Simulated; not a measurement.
# BAs under biaxial strain, [001] free, part 2 of 3

How do the gap, the valleys and the masses of BAs change in a film strained to its substrate, grown along [001]? The cell was relaxed beforehand at this level; its volume lies 0.3 % over that of the starting entry.

DFT r2SCAN, spin-orbit coupling, plane waves, PAW; PAW set soft_1.

So far, gap (eV): step 4 (band edges, strain +0 %) 1.31; step 6 (strain -0.005) 1.24; step 8 (strain 0.005) 1.22.

## Step 10: Band edges, strain -1 %

File input.yaml:

```yaml
crystal:
  lattice:
    - [0.0, 2.3673017365, 2.4022645717]
    - [2.3673017365, 0.0, 2.4022645717]
    - [2.3673017365, 2.3673017365, 0.0]
  atoms:
    - { symbol: B, position: [0.0, 0.0, 0.0] }
    - { symbol: As, position: [0.75, 0.75, 0.75] }
kpoints:
  mp_grid: { grid: [8, 8, 8] }
hamiltonian:
  xc: r2scan
  pseudopotentials: { kind: paw_fr, paw: { folder: soft_1 } }
scf:
  occupations: { method: gaussian, width: 0.01 }
  n_extra_bands: 16
output:
  eigenvalues: true
  eigenstates:
    kpoints:
      - [0.0, 0.397538152, 0.397538152]
      - [0.0, 0.400552294, 0.400552294]
      - [0.003014142, 0.397538152, 0.400552294]
      - [0.003058658, 0.40059681, 0.397538152]
      - [0.00213132, 0.399669473, 0.401800793]
      - [-0.00213132, 0.399669473, 0.397538152]
      - [0.002162798, 0.40183227, 0.399669473]
      - [-0.002162798, 0.397506675, 0.399669473]
      [... 151 more points cut here ...]
magnetization:
  noncollinear: true
  spin_orbit: true
checkpoint:
  read: start.run
  write: ck
  compress: false
  write_wavefunctions: false
  write_every: 100000
```

Launch:

```
> dft run input.yaml --threads 4 --pin off --max-ram 9216MiB --backend cpu --events-out ev --progress --plain --runs-dir out
```

Numbers of over 12 decimals in the logs are rounded to 6 here.

The log of the run:

```text
[...]
Crystal: 2 atoms, lattice volume = 26.925 Å³
Basis set: ecut = 500 eV, 685 PW (Γ), exchange–correlation on 100×100×100 points (64 copies of the dense FFT grid, shifted against one another)
Bands: 34, of which v1, the nominal top of the filled ones, is band 18 counted from 1 (17 counted from 0)
Symmetry: 8 space group operations + 8 with time reversal
[...]
k-point 0: bands = [... 14 lower, 10.8472, 10.8472, 10.9217, 10.9217, 14.1147, 14.1147, 14.2935, 14.2935, ... 12 higher]
  k-point 1: bands = [... 14 lower, 10.2362, 10.2451, 10.4178, 10.4181, 14.4697, 14.4981, 14.8172, 14.8379, ... 12 higher]
  k-point 2: bands = [... 14 lower, 9.4586, 9.4611, 9.6631, 9.6646, 14.2044, 14.2115, 15.6863, 15.6916, ... 12 higher]
  k-point 58: bands = [... 14 lower, 6.4683, 6.4683, 6.6006, 6.6006, 12.5185, 12.5185, 12.6225, 12.6225, ... 12 higher]
[key lines of the parts left out:]
SCF converged after 2 iterations
Magnetization: |M| = 0.0000 μB,  M = (+0.0000, +0.0000, +0.0000) μB
Free energy (F): -5018.337871 eV
Fermi energy:    11.514114 eV
```

Elapsed: 27 s, on 4 threads of Intel Xeon at 2.50GHz (Skylake/Cascade Lake), shared host; peak memory 0.59 GiB; 1.7 min of CPU time.

Principal masses from central differences at 0.008 and 0.03 1/Å; none where several bands meet, where no mass tensor could be fitted or where the gap at the point is too small for a parabola. Band extrema:

```
      band  point      k1      k2      k3  valleys in the zone  degeneracy  E - E_VBM (eV)  direct gap there (eV)  m1 (m_e)  m2 (m_e)  m3 (m_e)  DOS mass of one valley (m_e)  conductivity mass (m_e)  non-parabolicity (1/eV)
conduction    Γ-X       0  0.3975  0.3975                    4           2           1.172                  5.374     0.207     0.209      1.06                         0.358                    0.284                        -
conduction    Γ-X  0.3979  0.3979       0                    2           2           1.376                   5.45     0.207     0.207      1.09                          0.36                    0.284                        -
   valence      Γ       0       0       0                    1           2               0                  3.193     0.212     0.215     0.215                         0.214                    0.214                        -
```

The gap is 1.172 eV, -134 meV against the first member of the series.

## Step 11: Cell, strain +1 %

The cell differs from the one that the last finished run ended in (a 3.373 → 3.391 Å, b 3.373 → 3.391 Å, c 3.348 → 3.416 Å, α 60.2 → 59.8°, β 60.2 → 59.8°, γ 59.5 → 60.5°).

input.yaml, the sections that differ from step 10:

```yaml
crystal:
  lattice:
    - [0.0, 2.4151260141, 2.3801631789]
    - [2.4151260141, 0.0, 2.3801631789]
    - [2.4151260141, 2.4151260141, 0.0]
  atoms:
    - { symbol: B, position: [0.0, 0.0, 0.0] }
    - { symbol: As, position: [0.75, 0.75, 0.75] }
scf:
  occupations: { method: gaussian, width: 0.02 }
output:
  forces: true
  stress: true
  eigenvalues: true
# kpoints, hamiltonian, magnetization: as in step 10
# checkpoint: removed
```

The log of the run:

```text
[...]
Crystal: 2 atoms, lattice volume = 27.766 Å³
Basis set: ecut = 500 eV, 725 PW (Γ), exchange–correlation on 100×100×100 points (64 copies of the dense FFT grid, shifted against one another)
Bands: 26, of which v1, the nominal top of the filled ones, is band 18 counted from 1 (17 counted from 0)
Symmetry: 8 space group operations + 8 with time reversal
[...]
k-point 1: bands = [... 14 lower, 9.7745, 9.7782, 9.9515, 9.9526, 13.8757, 13.8983, 14.2822, 14.3046, ... 4 higher]
  k-point 2: bands = [... 14 lower, 9.0193, 9.0198, 9.2174, 9.2184, 13.5582, 13.5638, 15.1385, 15.1415, ... 4 higher]
  k-point 58: bands = [... 14 lower, 5.9314, 5.9314, 6.0614, 6.0614, 11.8405, 11.8405, 11.9075, 11.9075, ... 4 higher]
[key lines of the parts left out:]
SCF converged after 8 iterations
Magnetization: |M| = 0.0000 μB,  M = (+0.0000, +0.0000, +0.0000) μB
Free energy (F): -5018.338125 eV
Fermi energy:    11.022591 eV
P = ⅓ Tr σ = -2.0897 GPa (-20.897 kbar)
```

Wall time 12 s (4 threads); peak memory 0.58 GiB; 39 s of CPU time.

With a free strain of -0.46 %, built into this cell, the stress on the free axis is gone.

## Step 12: Band edges, strain +1 %

input.yaml, the sections that differ from step 11:

```yaml
scf:
  occupations: { method: gaussian, width: 0.01 }
  n_extra_bands: 16
output:
  eigenvalues: true
  eigenstates:
    kpoints:
      - [0.0, 0.396506435, 0.396506435]
      - [0.0, 0.399581468, 0.399581468]
      - [0.003075034, 0.396506435, 0.399581468]
      - [0.003030518, 0.399536952, 0.396506435]
      - [0.002174377, 0.398680812, 0.400855189]
      - [-0.002174377, 0.398680812, 0.396506435]
      - [0.0021429, 0.400823712, 0.398680812]
      - [-0.0021429, 0.396537912, 0.398680812]
      [... 151 more points cut here ...]
checkpoint:
  read: start.run
  write: ck
  compress: false
  write_wavefunctions: false
  write_every: 100000
# crystal, kpoints, hamiltonian, magnetization: as in step 11
```

The log of the run:

```text
[...]
Crystal: 2 atoms, lattice volume = 27.766 Å³
Basis set: ecut = 500 eV, 725 PW (Γ), exchange–correlation on 100×100×100 points (64 copies of the dense FFT grid, shifted against one another)
Bands: 34, of which v1, the nominal top of the filled ones, is band 18 counted from 1 (17 counted from 0)
Symmetry: 8 space group operations + 8 with time reversal
[...]
k-point 0: bands = [... 14 lower, 10.3412, 10.3412, 10.4552, 10.4552, 13.5998, 13.5998, 13.7888, 13.7888, ... 12 higher]
  k-point 1: bands = [... 14 lower, 9.7745, 9.7782, 9.9515, 9.9526, 13.8757, 13.8983, 14.2822, 14.3046, ... 12 higher]
  k-point 2: bands = [... 14 lower, 9.0193, 9.0198, 9.2174, 9.2184, 13.5582, 13.5638, 15.1385, 15.1415, ... 12 higher]
  k-point 58: bands = [... 14 lower, 5.9314, 5.9314, 6.0614, 6.0614, 11.8405, 11.8405, 11.9075, 11.9075, ... 12 higher]
[key lines of the parts left out:]
SCF converged after 2 iterations
Magnetization: |M| = 0.0000 μB,  M = (+0.0000, +0.0000, +0.0000) μB
Free energy (F): -5018.338125 eV
Fermi energy:    11.022684 eV
```

Run time: 24 s. Hardware: 4 threads; peak memory 0.59 GiB.

Principal masses from central differences at 0.008 and 0.03 1/Å; none where several bands meet, where no mass tensor could be fitted or where the gap at the point is too small for a parabola. Band extrema:

```
      band  point      k1      k2      k3  valleys in the zone  degeneracy  E - E_VBM (eV)  direct gap there (eV)  m1 (m_e)  m2 (m_e)  m3 (m_e)  DOS mass of one valley (m_e)  conductivity mass (m_e)  non-parabolicity (1/eV)
conduction    Γ-X       0  0.3965  0.3965                    4           2           1.323                  5.316     0.208      0.21      1.07                         0.361                    0.286                        -
conduction    Γ-X  0.3961  0.3961       0                    2           2           1.124                  5.261      0.21      0.21      1.05                         0.359                    0.286                        -
   valence      Γ       0       0       0                    1           2               0                  3.145     0.208     0.212     0.212                         0.211                    0.211                        -
```

The gap is 1.124 eV, -182 meV against the first member of the series.

## Step 13: Cell, strain -1.5 %

The cell differs from the one that the last finished run ended in (a 3.391 → 3.368 Å, b 3.391 → 3.368 Å, c 3.416 → 3.331 Å, α 59.8 → 60.4°, β 59.8 → 60.4°, γ 60.5 → 59.3°).

input.yaml, the sections that differ from step 12:

```yaml
crystal:
  lattice:
    - [0.0, 2.3553456672, 2.4077899199]
    - [2.3553456672, 0.0, 2.4077899199]
    - [2.3553456672, 2.3553456672, 0.0]
  atoms:
    - { symbol: B, position: [0.0, 0.0, 0.0] }
    - { symbol: As, position: [0.75, 0.75, 0.75] }
scf:
  occupations: { method: gaussian, width: 0.02 }
output:
  forces: true
  stress: true
  eigenvalues: true
# kpoints, hamiltonian, magnetization: as in step 12
# checkpoint: removed
```

The log of the run:

```text
[...]
Crystal: 2 atoms, lattice volume = 26.715 Å³
Basis set: ecut = 500 eV, 661 PW (Γ), exchange–correlation on 100×100×100 points (64 copies of the dense FFT grid, shifted against one another)
Bands: 26, of which v1, the nominal top of the filled ones, is band 18 counted from 1 (17 counted from 0)
Symmetry: 8 space group operations + 8 with time reversal
[...]
k-point 1: bands = [... 14 lower, 10.3348, 10.3486, 10.5603, 10.5607, 14.6010, 14.6426, 14.9511, 14.9765, ... 4 higher]
  k-point 2: bands = [... 14 lower, 9.5433, 9.5470, 9.8087, 9.8100, 14.3560, 14.3670, 15.8322, 15.8408, ... 4 higher]
  k-point 58: bands = [... 14 lower, 6.6093, 6.6093, 6.7422, 6.7422, 12.6945, 12.6945, 12.8102, 12.8102, ... 4 higher]
[key lines of the parts left out:]
SCF converged after 8 iterations
Magnetization: |M| = 0.0000 μB,  M = (+0.0000, +0.0000, +0.0000) μB
Free energy (F): -5018.330619 eV
Fermi energy:    11.631557 eV
P = ⅓ Tr σ = 3.4522 GPa (34.522 kbar)
```

Wall time 12 s (4 threads); peak memory 0.58 GiB.

With a free strain of +0.69 %, built into this cell, the stress on the free axis is gone.

## Step 14: Band edges, strain -1.5 %

input.yaml, the sections that differ from step 13:

```yaml
scf:
  occupations: { method: gaussian, width: 0.01 }
  n_extra_bands: 16
output:
  eigenvalues: true
  eigenstates:
    kpoints:
      - [0.0, 0.397842578, 0.397842578]
      - [0.0, 0.400841497, 0.400841497]
      - [0.002998919, 0.397842578, 0.400841497]
      - [0.003065693, 0.400908271, 0.397842578]
      - [0.002120556, 0.399963134, 0.40208369]
      - [-0.002120556, 0.399963134, 0.397842578]
      - [0.002167773, 0.402130906, 0.399963134]
      - [-0.002167773, 0.397795361, 0.399963134]
      [... 204 more points cut here ...]
checkpoint:
  read: start.run
  write: ck
  compress: false
  write_wavefunctions: false
  write_every: 100000
# crystal, kpoints, hamiltonian, magnetization: as in step 13
```

The log of the run:

```text
[...]
Crystal: 2 atoms, lattice volume = 26.715 Å³
Basis set: ecut = 500 eV, 661 PW (Γ), exchange–correlation on 100×100×100 points (64 copies of the dense FFT grid, shifted against one another)
Bands: 34, of which v1, the nominal top of the filled ones, is band 18 counted from 1 (17 counted from 0)
Symmetry: 8 space group operations + 8 with time reversal
[...]
k-point 0: bands = [... 14 lower, 10.9798, 10.9798, 11.0732, 11.0732, 14.2391, 14.2391, 14.4127, 14.4127, ... 12 higher]
  k-point 1: bands = [... 14 lower, 10.3348, 10.3486, 10.5603, 10.5607, 14.6010, 14.6426, 14.9511, 14.9765, ... 12 higher]
  k-point 2: bands = [... 14 lower, 9.5433, 9.5470, 9.8087, 9.8100, 14.3560, 14.3670, 15.8322, 15.8408, ... 12 higher]
  k-point 58: bands = [... 14 lower, 6.6093, 6.6093, 6.7422, 6.7422, 12.6945, 12.6945, 12.8102, 12.8102, ... 12 higher]
[key lines of the parts left out:]
SCF converged after 2 iterations
Magnetization: |M| = 0.0000 μB,  M = (+0.0000, +0.0000, +0.0000) μB
Free energy (F): -5018.330619 eV
Fermi energy:    11.631728 eV
```

It took 31 s on 4 threads; peak memory 0.59 GiB.

Principal masses from central differences at 0.008 and 0.03 1/Å; none where several bands meet, where no mass tensor could be fitted or where the gap at the point is too small for a parabola; further search points (duplicates, points on the flank of a listed extremum, points without a mass tensor) are left out. Band extrema:

```
      band  point      k1      k2      k3  valleys in the zone  degeneracy  E - E_VBM (eV)  direct gap there (eV)  m1 (m_e)  m2 (m_e)  m3 (m_e)  DOS mass of one valley (m_e)  conductivity mass (m_e)  non-parabolicity (1/eV)
conduction    Γ-X       0  0.3978  0.3978                    4           2           1.104                  5.383     0.206      0.21      1.06                         0.358                    0.284                        -
conduction    Γ-X  0.3984  0.3984       0                    2           2           1.411                  5.497     0.207     0.207       1.1                         0.361                    0.283                        -
   valence      Γ       0       0       0                    1           2               0                  3.166     0.208     0.215     0.215                         0.213                    0.213                        -
```

The gap is 1.104 eV, -202 meV against the first member of the series.

## Step 15: Cell, strain +1.5 %

The cell differs from the one that the last finished run ended in (a 3.368 → 3.396 Å, b 3.368 → 3.396 Å, c 3.331 → 3.432 Å, α 60.4 → 59.6°, β 60.4 → 59.6°, γ 59.3 → 60.7°).

input.yaml, the sections that differ from step 14:

```yaml
crystal:
  lattice:
    - [0.0, 2.4270820834, 2.3746378307]
    - [2.4270820834, 0.0, 2.3746378307]
    - [2.4270820834, 2.4270820834, 0.0]
  atoms:
    - { symbol: B, position: [0.0, 0.0, 0.0] }
    - { symbol: As, position: [0.75, 0.75, 0.75] }
scf:
  occupations: { method: gaussian, width: 0.02 }
output:
  forces: true
  stress: true
  eigenvalues: true
# kpoints, hamiltonian, magnetization: as in step 14
# checkpoint: removed
```

The log of the run:

```text
[...]
Crystal: 2 atoms, lattice volume = 27.977 Å³
Basis set: ecut = 500 eV, 725 PW (Γ), exchange–correlation on 100×100×108 points (64 copies of the dense FFT grid, shifted against one another)
Bands: 26, of which v1, the nominal top of the filled ones, is band 18 counted from 1 (17 counted from 0)
Symmetry: 8 space group operations + 8 with time reversal
[...]
k-point 1: bands = [... 14 lower, 9.6442, 9.6483, 9.8581, 9.8618, 13.7137, 13.7436, 14.1531, 14.1827, ... 4 higher]
  k-point 2: bands = [... 14 lower, 8.8873, 8.8878, 9.1371, 9.1372, 13.3901, 13.3981, 15.0081, 15.0116, ... 4 higher]
  k-point 58: bands = [... 14 lower, 5.8037, 5.8037, 5.9330, 5.9330, 11.6773, 11.6773, 11.7375, 11.7375, ... 4 higher]
[key lines of the parts left out:]
SCF converged after 8 iterations
Magnetization: |M| = 0.0000 μB,  M = (+0.0000, +0.0000, +0.0000) μB
Free energy (F): -5018.331461 eV
Fermi energy:    10.897549 eV
P = ⅓ Tr σ = -3.0760 GPa (-30.760 kbar)
```

Run time: 11 s. Hardware: 4 threads; peak memory 0.58 GiB; 38 s of CPU time.

With a free strain of -0.69 %, built into this cell, the stress on the free axis is gone.

## Step 16: Band edges, strain +1.5 %

input.yaml, the sections that differ from step 15:

```yaml
scf:
  occupations: { method: gaussian, width: 0.01 }
  n_extra_bands: 16
output:
  eigenvalues: true
  eigenstates:
    kpoints:
      - [0.0, 0.396297123, 0.396297123]
      - [0.0, 0.39938738, 0.39938738]
      - [0.003090257, 0.396297123, 0.39938738]
      - [0.003023483, 0.399320606, 0.396297123]
      - [0.002185142, 0.398482265, 0.400667407]
      - [-0.002185142, 0.398482265, 0.396297123]
      - [0.002137925, 0.40062019, 0.398482265]
      - [-0.002137925, 0.39634434, 0.398482265]
      [... 151 more points cut here ...]
checkpoint:
  read: start.run
  write: ck
  compress: false
  write_wavefunctions: false
  write_every: 100000
# crystal, kpoints, hamiltonian, magnetization: as in step 15
```

The log of the run:

```text
[...]
Crystal: 2 atoms, lattice volume = 27.977 Å³
Basis set: ecut = 500 eV, 725 PW (Γ), exchange–correlation on 100×100×108 points (64 copies of the dense FFT grid, shifted against one another)
Bands: 34, of which v1, the nominal top of the filled ones, is band 18 counted from 1 (17 counted from 0)
Symmetry: 8 space group operations + 8 with time reversal
[...]
k-point 0: bands = [... 14 lower, 10.2021, 10.2021, 10.3782, 10.3782, 13.4613, 13.4613, 13.6658, 13.6658, ... 12 higher]
  k-point 1: bands = [... 14 lower, 9.6442, 9.6483, 9.8581, 9.8618, 13.7137, 13.7436, 14.1531, 14.1827, ... 12 higher]
  k-point 2: bands = [... 14 lower, 8.8873, 8.8878, 9.1371, 9.1372, 13.3901, 13.3981, 15.0081, 15.0116, ... 12 higher]
  k-point 58: bands = [... 14 lower, 5.8037, 5.8037, 5.9330, 5.9330, 11.6773, 11.6773, 11.7375, 11.7375, ... 12 higher]
[key lines of the parts left out:]
SCF converged after 2 iterations
Magnetization: |M| = 0.0000 μB,  M = (+0.0000, +0.0000, +0.0000) μB
Free energy (F): -5018.331461 eV
Fermi energy:    10.897649 eV
```

It took 25 s on 4 threads; peak memory 0.6 GiB; 96 s of CPU time.

Principal masses from central differences at 0.008 and 0.03 1/Å; none where several bands meet, where no mass tensor could be fitted or where the gap at the point is too small for a parabola. Band extrema:

```
      band  point      k1      k2      k3  valleys in the zone  degeneracy  E - E_VBM (eV)  direct gap there (eV)  m1 (m_e)  m2 (m_e)  m3 (m_e)  DOS mass of one valley (m_e)  conductivity mass (m_e)  non-parabolicity (1/eV)
conduction    Γ-X       0  0.3963  0.3963                    4           2           1.325                  5.296     0.208     0.211      1.08                         0.362                    0.287                        -
conduction    Γ-X  0.3956  0.3956       0                    2           2           1.028                  5.214     0.211     0.211      1.04                         0.359                    0.287                        -
   valence      Γ       0       0       0                    1           2               0                  3.083     0.206     0.208     0.208                         0.207                    0.207                        -
```

The gap is 1.028 eV, -278 meV against the first member of the series.

## Step 17: Cell, strain -2 %

The cell differs from the one that the last finished run ended in (a 3.396 → 3.364 Å, b 3.396 → 3.364 Å, c 3.432 → 3.314 Å, α 59.6 → 60.5°, β 59.6 → 60.5°, γ 60.7 → 59.0°).

input.yaml, the sections that differ from step 16:

```yaml
crystal:
  lattice:
    - [0.0, 2.3433895978, 2.4133152681]
    - [2.3433895978, 0.0, 2.4133152681]
    - [2.3433895978, 2.3433895978, 0.0]
  atoms:
    - { symbol: B, position: [0.0, 0.0, 0.0] }
    - { symbol: As, position: [0.75, 0.75, 0.75] }
scf:
  occupations: { method: gaussian, width: 0.02 }
output:
  forces: true
  stress: true
  eigenvalues: true
# kpoints, hamiltonian, magnetization: as in step 16
# checkpoint: removed
```

The log of the run:

```text
[...]
Crystal: 2 atoms, lattice volume = 26.505 Å³
Basis set: ecut = 500 eV, 661 PW (Γ), exchange–correlation on 100×100×100 points (64 copies of the dense FFT grid, shifted against one another)
Bands: 26, of which v1, the nominal top of the filled ones, is band 18 counted from 1 (17 counted from 0)
Symmetry: 8 space group operations + 8 with time reversal
[...]
k-point 1: bands = [... 14 lower, 10.4325, 10.4512, 10.7084, 10.7093, 14.7292, 14.7823, 15.0867, 15.1138, ... 4 higher]
  k-point 2: bands = [... 14 lower, 9.6256, 9.6306, 9.9605, 9.9616, 14.5032, 14.5182, 15.9831, 15.9953, ... 4 higher]
  k-point 58: bands = [... 14 lower, 6.7531, 6.7531, 6.8866, 6.8866, 12.8732, 12.8732, 13.0016, 13.0016, ... 4 higher]
[key lines of the parts left out:]
SCF converged after 8 iterations
Magnetization: |M| = 0.0000 μB,  M = (+0.0000, +0.0000, +0.0000) μB
Free energy (F): -5018.320292 eV
Fermi energy:    11.751411 eV
P = ⅓ Tr σ = 4.6920 GPa (46.920 kbar)
```

The job ended after 11 s (4 threads; peak memory 0.57 GiB; 38 s of CPU time).

With a free strain of +0.92 %, built into this cell, the stress on the free axis is gone.

[end of part 2 of 3]

[Launcher and loader lines and one remark on files are left out of these logs.]

[Logs are printed without paths, hosts, clocks, repeated set-up lines and the standing remarks that a program may print on its own settings, such as how far it seeks lower states.]

[Hosts, paths, dates, database ids (printed as entryN), source tags and the programs' standing remarks are cut or masked in the printed files.]
